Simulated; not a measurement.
**Ca3MnN3: parallel and opposed starts**

Wanted: the moments of Ca3MnN3 and the energy of each order that was tried.

Program: an electronic-structure code. Level of theory: LDA with U = 3.2 eV on Mn d; plane-wave spin-polarised DFT, collinear, default PAW files, self-consistent single point. Results are calculated unless marked as measured.

In doubt: warnings of the run leave room for a lower electronic state (step 2), so energies may not be the lowest and differences between runs may mislead.

## 1. Set-up

The structure is orthorhombic, space group Cmcm (No. 63). The conventional cell has a = 8.365 Å, b = 10.221 Å, c = 5.020 Å, α = 90.00°, β = 90.00°, γ = 90.00°. Ca has 5 N at 2.41 to 2.75 Å nearest. Nearest to Ca lie 5 N at 2.38 to 2.58 Å. Mn has 3 N at 1.78 to 1.79 Å nearest. Nearest to N lie 1 Mn at 1.78 Å and 5 Ca at 2.48 to 2.75 Å. N has 1 Mn at 1.79 Å and 5 Ca at 2.38 to 2.52 Å nearest. Farther neighbours and most contacts between anions are not listed.

Coordinates:

```xyz
14
Lattice="4.1824 -5.1105 0.0000 4.1824 5.1105 0.0000 0.0000 0.0000 5.0195" Properties=species:S:1:pos:R:3 pbc="T T T"
Ca    6.5886    1.1882    3.7647
Ca    4.1824    1.1000    1.2549
Ca    6.5886   -1.1882    1.2549
Ca    4.1824   -1.1000    3.7647
Ca    1.7762   -1.1882    1.2549
Ca    1.7762    1.1882    3.7647
Mn    4.1824   -3.0722    1.2549
Mn    4.1824    3.0722    3.7647
N     6.7550    1.2875    1.2549
N     4.1824    1.2836    3.7647
N     4.1824   -1.2836    1.2549
N     6.7550   -1.2875    3.7647
N     1.6098   -1.2875    3.7647
N     1.6098    1.2875    1.2549
```

## 2. Run 1 (ferro ++)

A self-consistent run from these starting moments shows which magnetic state they lead to.

All moments start parallel, the simplest order.

input.yaml reads:

```yaml
crystal:
  lattice:
    - [4.18240966, -5.1105152, 0.0]
    - [4.18240966, 5.1105152, 0.0]
    - [0.0, 0.0, 5.01954311]
  atoms:
    - { symbol: Ca, position: [0.67140434, 0.90391259, 0.75] }
    - { symbol: Ca, position: [0.39238075, 0.60761925, 0.25] }
    - { symbol: Ca, position: [0.90391259, 0.67140434, 0.25] }
    - { symbol: Ca, position: [0.60761925, 0.39238075, 0.75] }
    - { symbol: Ca, position: [0.32859566, 0.09608741, 0.25] }
    - { symbol: Ca, position: [0.09608741, 0.32859566, 0.75] }
    - { symbol: Mn, position: [0.80057552, 0.19942448, 0.25], spin: 4.5 }
    - { symbol: Mn, position: [0.19942448, 0.80057552, 0.75], spin: 4.5 }
    - { symbol: "N", position: [0.68158012, 0.93352035, 0.25] }
    - { symbol: "N", position: [0.37441848, 0.62558152, 0.75] }
    - { symbol: "N", position: [0.62558152, 0.37441848, 0.25] }
    - { symbol: "N", position: [0.93352035, 0.68158012, 0.75] }
    - { symbol: "N", position: [0.31841988, 0.06647965, 0.75] }
    - { symbol: "N", position: [0.06647965, 0.31841988, 0.25] }
magnetization:
  spin_polarized: true
kpoints:
  mp_grid: { grid: [4, 4, 6] }
hamiltonian:
  xc: lda
  hubbard: { sites: [{ species: Mn, l: d, u_eff: 3.2 }] }
scf:
  occupations: { method: fermi_dirac, width: 0.02 }
checkpoint:
  write: ground.run
  compress: false
  write_wavefunctions: false
  write_every: 100000
```

Command:

```
> dft run input.yaml --threads 4 --pin off --max-ram 15360MiB --backend cpu --events-out ev --progress --plain --runs-dir out
```

Numbers of over 12 decimals in the logs are rounded to 6 here.

Log:

```text
Ca: projections on atomic orbitals take those of the free atom [Ne] 3s2 3p6 4s2, of charge +0.00 (hamiltonian.pseudopotentials.projection_atoms); the dataset's partial waves leave at most 2.9e-7 of an orbital's norm unspanned inside its sphere
Mn: projections on atomic orbitals take those of the free atom [Ne] 3s2 3p6 3d5 4s2, of charge +0.00 (hamiltonian.pseudopotentials.projection_atoms); the dataset's partial waves leave at most 9.0e-7 of an orbital's norm unspanned inside its sphere
N: projections on atomic orbitals take those of the free atom [He] 2s2 2p3, of charge +0.00 (hamiltonian.pseudopotentials.projection_atoms); the dataset's partial waves leave at most 9.3e-9 of an orbital's norm unspanned inside its sphere
Engine: dft, aarch64-unknown-linux-gnu
Pseudopotentials: kind: paw
Pseudopotential: Ca, paw, valence charge 10, recommended cutoff 420 eV (normal), Ca.paw
Pseudopotential: Mn, paw, valence charge 15, recommended cutoff 420 eV (normal), Mn.paw
Pseudopotential: N, paw, valence charge 5, recommended cutoff 420 eV (normal), N.paw
Functional definition: SPW92
  exchange = slater_x
  correlation = pw_c
Crystal: 14 atoms, lattice volume = 214.578 Å³
Basis set: ecut = 420 eV, 4161 PW (Γ)
Bands: 79, of which v1, the nominal top of the filled ones, is band 60 counted from 1 (59 counted from 0)
Symmetry: 8 space group operations
Space group: Cmcm (ITA 63), of the structure as read, at distance tolerance 6.0e-5 Å
Magnetic group: BNS 63.457 (UNI 555), of the structure as read, at distance tolerance 6.0e-5 Å
k-points: 28 of 96
Non-local potential: Ca, projectors of the file, l = 0: 3, l = 1: 2, l = 2: 2
Non-local potential: Mn, projectors of the file, l = 0: 3, l = 1: 2, l = 2: 3, l = 3: 1
Non-local potential: N, projectors of the file, l = 0: 2, l = 1: 2, l = 2: 1
PAW form: soft (Blöchl's): semilocal exchange-correlation on the pseudo side does not see the compensation charge
PAW frozen core: Ca, regenerated for the run's functional, and the local potential with it (the file was generated under x = pbe(κ = 0.804, μ = 0.219515), c = pbe(β = 0.066725))
PAW frozen core: Mn, regenerated for the run's functional, and the local potential with it (the file was generated under x = pbe(κ = 0.804, μ = 0.219515), c = pbe(β = 0.066725))
PAW frozen core: N, regenerated for the run's functional, and the local potential with it (the file was generated under x = pbe(κ = 0.804, μ = 0.219515), c = pbe(β = 0.066725))
PAW one-centre angular grid: Ca, 110 points (default); XC on 64 Gauss nodes
PAW one-centre angular grid: Mn, 590 points (default); XC on 64 Gauss nodes
PAW one-centre angular grid: N, 110 points (default); XC on 64 Gauss nodes
Initial density: superposition of atomic densities (chi_scale 0.1, normalization cell, long waves kept (reshape's long-wave potential 0.01 eV rms))
Starting moments: Σ|m| = 9 μB on 2 of 14 sites
Initial wavefunctions: pseudopotential atomic-orbital guess
Functional: x = slater, c = lda
SCF iter   1: F=—  HF=-20568.919255 eV  |F-HF|=—  |Δ(HF+E_count)|=         —  Δρ=5.49e-2 (↑5.49e-2 ↓3.51e-2)  dr2=8.04e0  dr2_m=2.84e0  M=6.423 μB ∫|m|=8.163 μB  β_m=0.30  ethr=3.10e-3  ⟨swp⟩=9.9  Hψ=20876  notcnv=0  defer=57
preconditioner: auto → Kerker (q_TF=auto, 2.476 Å⁻¹)  [metal: Δε(μ)=0.008 eV  Ē_g=14.782 eV  σ=0.020 eV  W_gap=0.10  n_scr=56 (ndim 8)  ℏωp=24.3 eV  f_vac=0.000  D(μ)=5.44/eV (n_scr^D=34)]
spin=Collinear: Kerker preconditioning applied to the charge; magnetization (m = ρ↑ − ρ↓) channel mixes plain (no charge-response kernel on spin).
SCF iter   2: F=—  HF=-20568.688577 eV  |F-HF|=—  |Δ(HF+E_count)|=   2.31e-1  Δρ=3.56e-2 (↑3.56e-2 ↓3.19e-2)  dr2=3.57e0  dr2_m=1.68e0  M=6.076 μB ∫|m|=7.948 μB  β_m=0.30  ethr=3.10e-3  ⟨swp⟩=2.7  Hψ=6122  notcnv=0  defer=546
SCF iter   3: F=—  HF=-20568.360013 eV  |F-HF|=—  |Δ(HF+E_count)|=   3.29e-1  Δρ=2.66e-2 (↑2.57e-2 ↓2.66e-2)  dr2=1.02e0  dr2_m=1.21e0  M=5.753 μB ∫|m|=7.712 μB  β_m=0.30  ethr=2.97e-3  ⟨swp⟩=3.8  Hψ=6791  notcnv=0  defer=546
SCF iter   4: F=—  HF=-20568.511337 eV  |F-HF|=—  |Δ(HF+E_count)|=   1.51e-1  Δρ=2.63e-2 (↑2.46e-2 ↓2.63e-2)  dr2=2.42e-1  dr2_m=1.23e0  M=4.934 μB ∫|m|=7.408 μB  β_m=0.30  ethr=8.53e-4  ⟨swp⟩=4.6  Hψ=8069  notcnv=0  defer=526
SCF iter   5: F=—  HF=-20568.824500 eV  |F-HF|=—  |Δ(HF+E_count)|=   3.13e-1  Δρ=2.27e-2 (↑2.23e-2 ↓2.27e-2)  dr2=1.53e-1  dr2_m=9.68e-1  M=4.665 μB ∫|m|=7.174 μB  β_m=0.30  ethr=2.02e-4  ⟨swp⟩=2.9  Hψ=5733  notcnv=0  defer=549
SCF iter   6: F=—  HF=-20569.033028 eV  |F-HF|=—  |Δ(HF+E_count)|=   2.09e-1  Δρ=1.96e-2 (↑1.96e-2 ↓1.66e-2)  dr2=4.09e-2  dr2_m=6.35e-1  M=4.623 μB ∫|m|=7.011 μB  β_m=0.30  ethr=1.28e-4  ⟨swp⟩=3.3  Hψ=8144  notcnv=0  defer=548
SCF iter   7: F=—  HF=-20569.205826 eV  |F-HF|=—  |Δ(HF+E_count)|=   1.73e-1  Δρ=2.00e-2 (↑1.71e-2 ↓2.00e-2)  dr2=9.05e-2  dr2_m=6.64e-1  M=4.164 μB ∫|m|=6.709 μB  β_m=0.30  ethr=3.41e-5  ⟨swp⟩=3.2  Hψ=5754  notcnv=0  defer=545
SCF iter   8: F=—  HF=-20569.383297 eV  |F-HF|=—  |Δ(HF+E_count)|=   1.77e-1  Δρ=1.75e-2 (↑1.62e-2 ↓1.75e-2)  dr2=5.13e-2  dr2_m=5.45e-1  M=4.001 μB ∫|m|=6.472 μB  β_m=0.30  ethr=3.41e-5  ⟨swp⟩=3.1  Hψ=6226  notcnv=0  defer=572
SCF iter   9: F=—  HF=-20569.518284 eV  |F-HF|=—  |Δ(HF+E_count)|=   1.35e-1  Δρ=1.53e-2 (↑1.19e-2 ↓1.53e-2)  dr2=3.62e-2  dr2_m=3.63e-1  M=4.000 μB ∫|m|=6.295 μB  β_m=0.30  ethr=3.41e-5  ⟨swp⟩=3.4  Hψ=8137  notcnv=0  defer=586
SCF iter  10: F=—  HF=-20569.617779 eV  |F-HF|=—  |Δ(HF+E_count)|=   9.95e-2  Δρ=1.27e-2 (↑1.10e-2 ↓1.27e-2)  dr2=2.22e-2  dr2_m=2.74e-1  M=4.000 μB ∫|m|=6.120 μB  β_m=0.30  ethr=3.02e-5  ⟨swp⟩=3.1  Hψ=5973  notcnv=0  defer=604
[...]
spin-set hold released at iteration 11 (site moments contracting): the magnetisation degrees of freedom join the quasi-Newton model from the next iteration; the mixer history was flushed
[...]
SCF 1 converged in 22 iterations: F = -20569.856486 eV  dr2 = 1.01e-8
  greatest PAW one-centre occupation: 1.001 electrons in one spin orbital (limit 2), on the Mn atom at site 7 (counted from 0), in its partial waves of l = 1
Symmetry: 1 space group operations
k-points: 52 of 96 (time reversal used)
Starting moments: Σ|m| = 10 μB on 2 of 14 sites
[...]
preconditioner: auto → Kerker (q_TF=auto, 2.476 Å⁻¹)  [metal: Δε(μ)=0.017 eV  Ē_g=14.857 eV  σ=0.020 eV  W_gap=0.20  n_scr=56 (ndim 8)  ℏωp=24.3 eV  f_vac=0.000  D(μ)=5.37/eV (n_scr^D=34)]
spin=Collinear: Kerker preconditioning applied to the charge; magnetization (m = ρ↑ − ρ↓) channel mixes plain (no charge-response kernel on spin).
[...]
SCF iter  25: F=—  HF=-20569.924965 eV  |F-HF|=—  |Δ(HF+E_count)|=   1.42e-5  Δρ=1.51e-4 (↑1.51e-4 ↓1.24e-4)  dr2=8.56e-5  dr2_m=1.94e-5  M=0.000 μB ∫|m|=5.073 μB  β_m=0.82  ethr=8.41e-7  ⟨swp⟩=2.0  Hψ=13848  notcnv=0  defer=1175
SCF iter  26: F=—  HF=-20569.924971 eV  |F-HF|=—  |Δ(HF+E_count)|=   5.73e-6  Δρ=6.09e-5 (↑6.09e-5 ↓5.71e-5)  dr2=2.84e-5  dr2_m=1.52e-6  M=0.000 μB ∫|m|=5.075 μB  β_m=0.88  ethr=7.13e-8  ⟨swp⟩=2.1  Hψ=13300  notcnv=0  defer=1175
SCF iter  27: F=—  HF=-20569.924969 eV  |F-HF|=—  |Δ(HF+E_count)|=   2.15e-6  Δρ=3.09e-5 (↑3.09e-5 ↓2.46e-5)  dr2=5.54e-6  dr2_m=7.40e-7  M=0.000 μB ∫|m|=5.075 μB  β_m=0.84  ethr=2.36e-8  ⟨swp⟩=2.0  Hψ=9981  notcnv=0  defer=1175
SCF iter  28: F=—  HF=-20569.924968 eV  |F-HF|=—  |Δ(HF+E_count)|=   7.16e-7  Δρ=1.50e-5 (↑1.50e-5 ↓1.13e-5)  dr2=1.59e-6  dr2_m=5.75e-8  M=0.000 μB ∫|m|=5.075 μB  β_m=0.92  ethr=4.61e-9  ⟨swp⟩=2.0  Hψ=9973  notcnv=0  defer=1175
SCF iter  29: F=—  HF=-20569.924968 eV  |F-HF|=—  |Δ(HF+E_count)|=   7.91e-8  Δρ=7.47e-6 (↑6.30e-6 ↓7.47e-6)  dr2=4.77e-7  dr2_m=1.41e-8  M=0.000 μB ∫|m|=5.075 μB  β_m=0.88  ethr=1.32e-9  ⟨swp⟩=2.0  Hψ=8913  notcnv=0  defer=1175
SCF iter  30: F=—  HF=-20569.924968 eV  |F-HF|=—  |Δ(HF+E_count)|=   3.28e-8  Δρ=1.21e-5 (↑1.21e-5 ↓9.79e-6)  dr2=1.04e-6  dr2_m=4.95e-9  M=-0.000 μB ∫|m|=5.075 μB  β_m=0.62  ethr=3.97e-10  ⟨swp⟩=2.2  Hψ=13080  notcnv=0  defer=1175  recentre
SCF iter  31: F=—  HF=-20569.924968 eV  |F-HF|=—  |Δ(HF+E_count)|=   8.02e-8  Δρ=5.05e-6 (↑3.52e-6 ↓5.05e-6)  dr2=1.75e-7  dr2_m=3.19e-9  M=0.000 μB ∫|m|=5.075 μB  β_m=0.50  ethr=3.97e-10  ⟨swp⟩=2.0  Hψ=12920  notcnv=0  defer=1175
iter 32 met the thresholds in force, and the SCF goes on: an eigenvalue changes by 0.67 meV, over its tolerance of 0.50 meV (output.eigenvalues, Limitations)
SCF iter  32: F=-20569.924968 eV  HF=-20569.924968 eV  |F-HF|=1.37e-8  |Δ(HF+E_count)|=   2.05e-8  Δρ=1.44e-6 (↑1.44e-6 ↓1.09e-6)  dr2=1.64e-8  dr2_m=9.56e-10  M=0.000 μB ∫|m|=5.075 μB  β_m=0.50  ethr=8.33e-11  ⟨swp⟩=12.6  Hψ=35061  notcnv=0
SCF iter  33: F=-20569.924968 eV  HF=-20569.924968 eV  |F-HF|=6.48e-10  |Δ(HF+E_count)|=   1.54e-9  Δρ=4.26e-7 (↑4.26e-7 ↓4.13e-7)  dr2=1.45e-9  dr2_m=8.46e-11  M=-0.000 μB ∫|m|=5.075 μB  ethr=1.36e-11  ⟨swp⟩=1.0  Hψ=17764  notcnv=0
SCF 2 converged in 33 iterations: F = -20569.924968 eV  dr2 = 1.45e-9
  greatest PAW one-centre occupation: 1.001 electrons in one spin orbital (limit 2), on the Mn atom at site 6 (counted from 0), in its partial waves of l = 1
WARN: the run's close named another order or size of the moments than the input gives or it holds, and an SCF from ferromagnetic starting moments (0.00, 0.00, 0.00, 0.00, 0.00, 0.00, 5.00, 5.00, 0.00, 0.00, 0.00, 0.00, 0.00, 0.00 Bohr magnetons, atom by atom) closed 68.48 meV lower in free energy than the state that the run had reached: every number and product of the report is of that SCF, unless a later one, a look [...]
SCF converged after 33 iterations
an eigenvalue changed by more than its tolerance at an iteration that met the thresholds in force, so the SCF went on 1 time: the last check found none over its tolerance
Magnetization: -0.0000 μB (60.0000 up, 60.0000 down)
Absolute magnetization: 5.0996 μB (∫|ρ↑−ρ↓|, with the PAW one-centre terms)
Spin contamination: 2.1691 ħ² per cell (⟨S²⟩ above its minimum at these occupations)
Per-site moments (μB) at R_I (Å): [(0.00122216, 0.993341), (0.00299893, 0.983215), (-0.00122232, 0.993341), (-0.00299913, 0.983215), (-0.00122232, 0.993341), (0.00122216, 0.993341), (1.656962, 0.732713), (-1.656970, 0.732713), (-0.031116, 0.732713), (0.033192, 0.737805), (-0.033188, 0.737805), (0.031120, 0.732713), (0.031120, 0.732713), (-0.031116, 0.732713)]
Free energy (F): -20569.924968 eV
Harris-Foulkes:  -20569.924968 eV  (|F-HF|=6.48e-10)
Internal energy: -20569.924966 eV  (E = F + TS)
E sigma→0 (E₀):  -20569.924967 eV
Entropy (-TS):   -0.000002 eV (-0.000 meV/atom)
Fermi energy:    9.566961 eV
--- Per-component energies (eV) ---
  E_band       = -1276.088551
  E_kinetic    = 3055.840695
  E_local      = -10310.843675  (includes V_loc(G=0)·N_el)
  E_nonlocal   = 1167.764449
  E_hartree    = 3844.279180
  E_xc         = -1398.817988
  E_vxc        = -1773.039499  (∫ρ·V_xc dr)
  E_hubbard    = 5.286654  (on-site DFT+U / exact-exchange correction)
  E_vhub       = -7.540615  (the Hubbard potential's part of the band-sum identity)
  E_paw        = -8080.505340  (= ΣΔE_a)
  E_vpaw       = -1096.827592  (= ΣTr[D̂ρ^β])
  E_aug_tail   = 0.000475  (compensation charges beyond the density's cutoff)
  E_ewald      = -8855.876580
  E_core_change = 2.947165  (= ΣΔE_core)
  E_smearing   = -0.000002  (= −TS)
  E_closure    = -0.000000  (closes the sum)
  Σ components = -20569.924968   (vs F -20569.924968, Δ=0.00e0)
Occupation matrices written to <dir>
```

Elapsed: 3.6 min, on 4 threads of Arm Neoverse V1, shared host; peak memory 2.1 GiB.

In the SCF lines HF is the Harris–Foulkes energy and dr2 the Hartree energy of the density residual, in eV; the loop may stop once dr2 is under the threshold and the program's other checks hold. Hψ counts applications of the Hamiltonian.

Site moment by atom:

| atom | site moment (μB) |
| --- | --- |
| Ca1 | 0.00 |
| Ca2 | 0.00 |
| Ca3 | 0.00 |
| Ca4 | 0.00 |
| Ca5 | 0.00 |
| Ca6 | 0.00 |
| Mn7 | 1.66 |
| Mn8 | -1.66 |
| N9 | -0.03 |
| N10 | 0.03 |
| N11 | -0.03 |
| N12 | 0.03 |
| N13 | 0.03 |
| N14 | -0.03 |

The run ends antiferromagnetic, with moments up to 1.66 μB; some typed moments turned over.

## 3. Run 2 (antiferro +−)

Now an order with opposed moments, at the same cutoff and smearing.

The shells start from the occupation matrices of the lowest run so far, in the hope that the orders share one orbital state.

input.yaml, as its differences from that of step 2:

```diff
@@ -13,3 +13,3 @@
     - { symbol: Mn, position: [0.80057552, 0.19942448, 0.25], spin: 4.5 }
-    - { symbol: Mn, position: [0.19942448, 0.80057552, 0.75], spin: 4.5 }
+    - { symbol: Mn, position: [0.19942448, 0.80057552, 0.75], spin: -4.5 }
     - { symbol: "N", position: [0.68158012, 0.93352035, 0.25] }
@@ -26,5 +26,38 @@
   xc: lda
-  hubbard: { sites: [{ species: Mn, l: d, u_eff: 3.2 }] }
+  hubbard:
+    occupation_matrices:
+      a6_more:
+        matrix:
+          - [0.8419, 0.0, 0.0, 0.0066, 0.0]
+          - [0.0, 0.9735, 0.0, 0.0, 0.0]
+          - [0.0, 0.0, 0.9741, 0.0, 0.0]
+          - [0.0066, 0.0, 0.0, 0.5295, 0.0]
+          - [0.0, 0.0, 0.0, 0.0, 0.5405]
+      a6_less:
+        matrix:
+          - [0.6951, 0.0, 0.0, -0.0118, 0.0]
+          - [0.0, 0.1975, 0.0, 0.0, 0.0]
+          - [0.0, 0.0, 0.1546, 0.0, 0.0]
+          - [-0.0118, 0.0, 0.0, 0.3853, 0.0]
+          - [0.0, 0.0, 0.0, 0.0, 0.3687]
+      a7_more:
+        matrix:
+          - [0.8419, 0.0, 0.0, 0.0066, 0.0]
+          - [0.0, 0.9735, 0.0, 0.0, 0.0]
+          - [0.0, 0.0, 0.9741, 0.0, 0.0]
+          - [0.0066, 0.0, 0.0, 0.5295, 0.0]
+          - [0.0, 0.0, 0.0, 0.0, 0.5405]
+      a7_less:
+        matrix:
+          - [0.6951, 0.0, 0.0, -0.0118, 0.0]
+          - [0.0, 0.1975, 0.0, 0.0, 0.0]
+          - [0.0, 0.0, 0.1546, 0.0, 0.0]
+          - [-0.0118, 0.0, 0.0, 0.3853, 0.0]
+          - [0.0, 0.0, 0.0, 0.0, 0.3687]
+    sites:
+      - { site: 6, l: d, u_eff: 3.2, starting_ns: [{ spin: up, occupation_matrix: a6_more }, { spin: down, occupation_matrix: a6_less }] }
+      - { site: 7, l: d, u_eff: 3.2, starting_ns: [{ spin: up, occupation_matrix: a7_less }, { spin: down, occupation_matrix: a7_more }] }
 scf:
   occupations: { method: fermi_dirac, width: 0.02 }
+  lower_state_search: "off"
 checkpoint:
```

Log:

```text
[...]
Crystal: 14 atoms, lattice volume = 214.578 Å³
Basis set: ecut = 420 eV, 4161 PW (Γ)
Bands: 79, of which v1, the nominal top of the filled ones, is band 60 counted from 1 (59 counted from 0)
Symmetry: 4 space group operations
[...]
k-points: 28 of 96 (time reversal used)
[...]
Starting moments: Σ|m| = 9 μB on 2 of 14 sites
Starting magnetic order: antiferromagnet; an inversion exchanges its spin sublattices: spin-degenerate at every k-point
[...]
SCF iter   1: F=—  HF=-20569.803585 eV  |F-HF|=—  |Δ(HF+E_count)|=         —  Δρ=7.23e-2 (↑7.23e-2 ↓7.23e-2)  dr2=6.67e0  dr2_m=8.55e0  M=-0.000 μB ∫|m|=6.295 μB  β_m=0.30  ethr=3.10e-3  ⟨swp⟩=7.8  Hψ=19179  notcnv=0  defer=247
[...]
spin=Collinear: Resta preconditioning applied to the charge; magnetization (m = ρ↑ − ρ↓) channel mixes plain (no charge-response kernel on spin).
SCF iter   2: F=—  HF=-20569.566615 eV  |F-HF|=—  |Δ(HF+E_count)|=   2.37e-1  Δρ=5.28e-2 (↑5.28e-2 ↓5.28e-2)  dr2=2.73e0  dr2_m=4.75e0  M=0.000 μB ∫|m|=6.054 μB  β_m=0.30  ethr=3.10e-3  ⟨swp⟩=3.2  Hψ=7159  notcnv=0  defer=674
[...]
SCF iter  18: F=-20569.924968 eV  HF=-20569.924968 eV  |F-HF|=1.80e-8  |Δ(HF+E_count)|=   9.14e-8  Δρ=3.27e-6 (↑3.14e-6 ↓3.27e-6)  dr2=3.92e-8  dr2_m=1.19e-8  M=-0.000 μB ∫|m|=5.075 μB  ethr=8.33e-11  ⟨swp⟩=3.0  Hψ=8082  notcnv=0
SCF 1 converged in 18 iterations: F = -20569.924968 eV  dr2 = 3.92e-8
[...]
SCF converged after 18 iterations
Magnetization: -0.0000 μB (60.0000 up, 60.0000 down)
Absolute magnetization: 5.0995 μB (∫|ρ↑−ρ↓|, with the PAW one-centre terms)
[...]
Per-site moments (μB) at R_I (Å): [(0.00122241, 0.993341), (0.00299703, 0.983215), (-0.00122246, 0.993341), (-0.00299705, 0.983215), (-0.00122246, 0.993341), (0.00122241, 0.993341), (1.656964, 0.732713), (-1.656961, 0.732713), (-0.031113, 0.732713), (0.033196, 0.737805), (-0.033197, 0.737805), (0.031112, 0.732713), (0.031112, 0.732713), (-0.031113, 0.732713)]
Free energy (F): -20569.924968 eV
[...]
Internal energy: -20569.924966 eV  (E = F + TS)
E sigma→0 (E₀):  -20569.924967 eV
Entropy (-TS):   -0.000002 eV (-0.000 meV/atom)
Fermi energy:    9.566966 eV
[...]
--- Specified on-site occupations, and those of the state reported ---
  electrons in the specified blocks: 11.3214 specified, 11.3213 found
  site 6 (l=d) ↑: largest change of an orbital's occupation 0.0000; electrons 3.8595 specified, 3.8594 found; spectral distance 0.0001
  site 7 (l=d) ↓: largest change of an orbital's occupation 0.0000; electrons 3.8595 specified, 3.8594 found; spectral distance 0.0001
[...]
Occupation matrices written to <dir>
```

Elapsed: 41 s, on 4 threads; peak memory 1.1 GiB; 2.7 min of CPU time.

Site moment by atom:

| atom | site moment (μB) |
| --- | --- |
| Ca1 | 0.00 |
| Ca2 | 0.00 |
| Ca3 | 0.00 |
| Ca4 | 0.00 |
| Ca5 | 0.00 |
| Ca6 | 0.00 |
| Mn7 | 1.66 |
| Mn8 | -1.66 |
| N9 | -0.03 |
| N10 | 0.03 |
| N11 | -0.03 |
| N12 | 0.03 |
| N13 | 0.03 |
| N14 | -0.03 |

The run ends antiferromagnetic, with moments up to 1.66 μB.

## 4. Ranking

Lowest of the starts tried; no proof of the ground state; «order kept» is no where a typed moment turned over or fell under 0.15 μB. Ranking, by row:

| typed order | final state | order kept | energy over the lowest (meV an atom) | energy (meV a magnetic atom) | largest moment (μB) | net moment (μB a cell) | atoms |
| --- | --- | --- | --- | --- | --- | --- | --- |
| ferro ++ | antiferromagnetic | no | 0 | 0 | 1.657 | 0 | 14 |
| antiferro +- | antiferromagnetic | yes | 0 | 0 | 1.657 | 0 | 14 |

## 5. Results

```
lowest state found                : antiferromagnetic (typed ferro ++)
largest site moment in that state : 1.66 μB
net moment a cell in that state   : 0 μB
```

In words: Of the runs that finished, the antiferromagnetic state from the start «ferro ++» lies lowest, with moments up to 1.66 μB. 1 of 2 starts lost or turned typed moments, so their energies belong to the state reached, not the one typed.

**Limits.** Only 1 distinct collinear end states were compared; further patterns, canted and longer-period orders are not in the ranking. The cell is a computed entry of a database, at its computed volume; whether it is the phase that this substance takes at low temperature was not checked, so the results belong to this structure alone.

[Logs and program files are shortened in this print: banners, set-up blocks, solver, clock and traceback lines can be left out without a mark of their own.]

[Logs are printed without paths, hosts, clocks, repeated set-up lines and the standing remarks that a program may print on its own settings, such as how far it seeks lower states.]

[Hosts, paths, dates, database ids (printed as entryN), source tags and the programs' standing remarks are cut or masked in the printed files.]

[Where a cell is said to come from a database of computed structures, the database is the Materials Project.]
